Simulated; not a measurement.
# Band gap of BaZrO3 (Pm-3m) from density functionals to GW, part 2 of 2

Aim: the gap of BaZrO3 (Pm-3m) at several levels of theory on one structure, with the time that each takes.

Density functionals, hybrids and G0W0, plane waves, PAW. Known limits of the many-body steps: finite bands, screening cutoff and k mesh; no spin-orbit coupling in G0W0.

So far. Step 9 (G0W0@PBE, 4×4×4 mesh, 472 empty bands, screening to 200 …): Over 8 of 10 irreducible mesh points the G0W0 gap is 4.728 eV, from k = (-0.500, -0.500, -0.500) to k = Γ. The PBE gap of this run on the mesh is 3.234 eV. The two states that bound the G0W0 gap lie that far apart at the start, so the correction of the gap is 4.728 − 3.234 = +1.494 eV.

In doubt: masses and optical values from hybrid runs of this build are listed as unsure (steps 10, 11), which bears on the screening that GW takes from such a start.

### Step 11. G0W0@PBE0, 4×4×4 mesh, 472 empty bands, screening to 200 eV

This step: G0W0 on PBE0, plane waves, PAW.

File input.yaml:

```yaml
crystal:
  lattice:
    - [4.19134, 0.0, 0.0]
    - [0.0, 4.19134, 0.0]
    - [0.0, 0.0, 4.19134]
  atoms:
    - { symbol: Ba, position: [0.0, 0.0, 0.0] }
    - { symbol: Zr, position: [0.5, 0.5, 0.5] }
    - { symbol: O, position: [0.0, 0.5, 0.5] }
    - { symbol: O, position: [0.5, 0.0, 0.5] }
    - { symbol: O, position: [0.5, 0.5, 0.0] }
kpoints:
  mp_grid: { grid: [4, 4, 4] }
hamiltonian:
  xc: pbe0
scf:
  occupations: { method: fixed }
gw:
  n_empty_bands: 472
  ecut_chi: 200.0
  qp_bands: [v2, c2]
  qp_kpoints: band_edges
  screening: { model: contour_deformation }
```

On the command line:

```sh
> dft run input.yaml --threads 3 --pin off --max-ram 64512MiB --backend cuda --events-out ev --progress --plain --runs-dir out --devices 1 --max-vram 24GiB  # rebuilt from the run's record
```

Elapsed: 38 s, on 1 × NVIDIA H100 80GB HBM3 (shared by 3 runs) with 3 threads of AMD EPYC 7R13 (Zen 3), shared host; peak memory 1.9 GiB.

This step gave:

| Quantity | Value |
| --- | --- |
| bands summed | 492 |
| RPA ε∞ on this mesh (eigenvalues) | 3.570, 3.570, 3.570 |
| plane waves in the screening matrix | 461 |
| G0W0 gap over the corrected points | 5.544 eV |
| k of the valence top | -0.5, -0.5, -0.5 |
| k of the conduction bottom | 0, 0, 0 |
| starting gap on the mesh | 5.466 eV |
| Z at the valence top | 0.7897 |
| Z at the conduction bottom | 0.8486 |
| least direct G0W0 gap over the corrected points | 5.830 eV |

Over 8 of 10 irreducible mesh points the G0W0 gap is 5.544 eV, from k = (-0.500, -0.500, -0.500) to k = Γ. The PBE0 gap of this run on the mesh is 5.466 eV. The two states that bound the G0W0 gap lie that far apart at the start, so the correction of the gap is 5.544 − 5.466 = +0.078 eV. G0W0@PBE0 against G0W0@HSE06 with 492 bands: 5.544 − 5.316 = +0.228 eV, with the same mesh, files and cutoffs, and both edges at the same k points.

### Step 12. All levels together

Each gap is the least one over the points named; times are wall times on shared hosts, not benchmarks. A G0W0 time includes the run's own self-consistent start. Runs with listed points see these and the mesh alone, so an edge that moves elsewhere is missed. Rows marked * are further runs, not shown as steps, whose inputs differ from the G0W0 step on the same start in the columns given; solver thresholds can differ too. Symmetry makes (0.500, 0.500, 0.500) and (-0.500, -0.500, -0.500) one point.

```
     level   mesh       files, cutoff  bands summed, screening                           points  gap (eV)               valence top  conduction bottom  least direct gap (eV)   time
       LDA  6×6×6  soft_2 PAW, 420 eV                        -           mesh and listed points     3.130     (0.500, 0.500, 0.500)                  Γ                  3.323  2.5 s
       PBE  6×6×6  soft_2 PAW, 420 eV                        -                    mesh and path     3.240     (0.500, 0.500, 0.500)                  Γ                  3.436  5.4 s
   PBE+SOC  6×6×6  soft_2 PAW, 420 eV                        -           mesh and listed points     3.210     (0.500, 0.500, 0.500)                  Γ                  3.369  3.3 s
    r2SCAN  6×6×6  soft_2 PAW, 500 eV                        -           mesh and listed points     3.758     (0.500, 0.500, 0.500)                  Γ                  3.974  3.7 s
     HSE06  4×4×4  soft_2 PAW, 420 eV                        -           mesh and listed points     4.712     (0.500, 0.500, 0.500)                  Γ                  4.982   19 s
      PBE0  4×4×4  soft_2 PAW, 420 eV                        -           mesh and listed points     5.466     (0.500, 0.500, 0.500)                  Γ                  5.729   17 s
  DDH-PBE0  4×4×4  soft_2 PAW, 420 eV                        -           mesh and listed points     5.057     (0.500, 0.500, 0.500)                  Γ                  5.309   30 s
 G0W0@PBE*  4×4×4  soft_2 PAW, 420 eV              187, 100 eV  8 of 10 irreducible mesh points     4.596  (-0.500, -0.500, -0.500)                  Γ                  4.811  5.4 s
  G0W0@PBE  4×4×4  soft_2 PAW, 420 eV              492, 200 eV  8 of 10 irreducible mesh points     4.728  (-0.500, -0.500, -0.500)                  Γ                  4.978   13 s
G0W0@HSE06  4×4×4  soft_2 PAW, 420 eV              492, 200 eV  8 of 10 irreducible mesh points     5.316  (-0.500, -0.500, -0.500)                  Γ                  5.602   27 s
 G0W0@PBE0  4×4×4  soft_2 PAW, 420 eV              492, 200 eV  8 of 10 irreducible mesh points     5.544  (-0.500, -0.500, -0.500)                  Γ                  5.830   38 s
```

### Step 13. What came out

| Item | Value |
| --- | --- |
| LDA, over mesh and listed points | 3.130 eV |
| PBE, over mesh and path | 3.240 eV |
| PBE+SOC, over mesh and listed points | 3.210 eV |
| r2SCAN, over mesh and listed points | 3.758 eV |
| HSE06, over mesh and listed points | 4.712 eV |
| PBE0, over mesh and listed points | 5.466 eV |
| DDH-PBE0, over mesh and listed points | 5.057 eV |
| G0W0@PBE (492 bands, 4×4×4), over 8 of 10 irreducible mesh points | 4.728 eV |
| G0W0@HSE06, over 8 of 10 irreducible mesh points | 5.316 eV |
| G0W0@PBE0, over 8 of 10 irreducible mesh points | 5.544 eV |
| known limits | finite bands, screening cutoff and k mesh; no spin-orbit coupling in G0W0 |

The rows run from 3.130 eV (LDA) to 5.544 eV (G0W0@PBE0). They differ in mesh, plane-wave cutoff, bands and screening cutoff of G0W0 and the points over which the gap was sought as well as in level, so only pairs that share these are like for like. PBE against LDA: 3.240 − 3.130 = +0.110 eV, with the same mesh, files and cutoff, and both edges at the same k points. PBE+SOC against PBE: 3.210 − 3.240 = −0.030 eV, with the same mesh, set of files (read in its fully relativistic form for the spin-orbit run) and cutoff, and both edges at the same k points. The spin-orbit run sees mesh and listed points alone, so its gap is an upper bound: the coupling can move an edge off these points, and the change over the zone, its sign included where it is small, is not known. PBE0 against HSE06: 5.466 − 4.712 = +0.754 eV, with the same mesh, files and cutoff, and both edges at the same k points. DDH-PBE0 against PBE0: 5.057 − 5.466 = −0.409 eV, with the same mesh, files and cutoff, and both edges at the same k points. G0W0@HSE06 against G0W0@PBE with 492 bands: 5.316 − 4.728 = +0.588 eV, with the same mesh, files and cutoffs, and both edges at the same k points. G0W0@PBE0 against G0W0@HSE06 with 492 bands: 5.544 − 5.316 = +0.228 eV, with the same mesh, files and cutoffs, and both edges at the same k points. The dielectric-dependent hybrid took 0.206 of exact exchange, against 0.25 in PBE0. G0W0@PBE (492 bands, 4×4×4) moves the gap of its own start on the mesh by 4.728 − 3.234 = +1.494 eV, between the same two levels. Both edges that PBE shows over mesh and path lie at k points where levels were corrected. Levels at other points were not corrected, so a lower G0W0 gap elsewhere in the zone is not ruled out. G0W0@HSE06 moves the gap of its own start on the mesh by 5.316 − 4.713 = +0.603 eV, between the same two levels. Both edges that HSE06 shows over mesh and listed points lie at k points where levels were corrected. Levels at other points were not corrected, so a lower G0W0 gap elsewhere in the zone is not ruled out. G0W0@PBE0 moves the gap of its own start on the mesh by 5.544 − 5.466 = +0.078 eV, between the same two levels. Both edges that PBE0 shows over mesh and listed points lie at k points where levels were corrected. Levels at other points were not corrected, so a lower G0W0 gap elsewhere in the zone is not ruled out. What spin-orbit coupling does to the G0W0 levels was not computed, so no sum with the G0W0 gap is formed. For G0W0@PBE: from 187 bands and 100 eV to 492 bands and 200 eV the gap moves by 4.728 − 4.596 = +0.132 eV; bands and screening cutoff rise together, so their parts are not told apart. Two runs can't test a law of convergence, so the limit is not known. The other G0W0 rows are shown at one basis each (492 bands), so their distance from the limit is not known here. The G0W0 runs are scalar-relativistic. This is the ideal cubic cell; tilts or off-centring, which many perovskites show locally, are not in it. No pair of G0W0 runs that differ in the mesh alone is shown (4×4×4 is a supercell whose nearest images lie 17 Å apart), so the error from the mesh is not known here. G0W0 is shown with one set of atomic data (soft_2 PAW), so the error from the files is not known here.

[Paths, hosts, dates, memory and timing lines, banners, echoed tables and standing remarks are left out of the program output.]

[Logs are printed without paths, hosts, clocks, repeated set-up lines and the standing remarks that a program may print on its own settings, such as how far it seeks lower states.]

[Runs of the session that timed out or met a known fault of the program may be left out.]

[Cells called generated may have been cut or substituted from an entry of the Crystallography Open Database or the Materials Project.]

[Hosts, paths, dates, database ids (printed as entryN), source tags and the programs' standing remarks are cut or masked in the printed files.]

[Where an RPA ε∞ is given, it is that of the G0W0 mesh and is not shown converged in it. Names of k-points follow the symmetry that the program found, which can be lower than the space group named. Band edges on a path are those of the sampled points; other points can move an edge, and change direct to indirect where valleys lie close.]

[Hybrid gaps are those of their k-mesh and are not shown converged in it.]
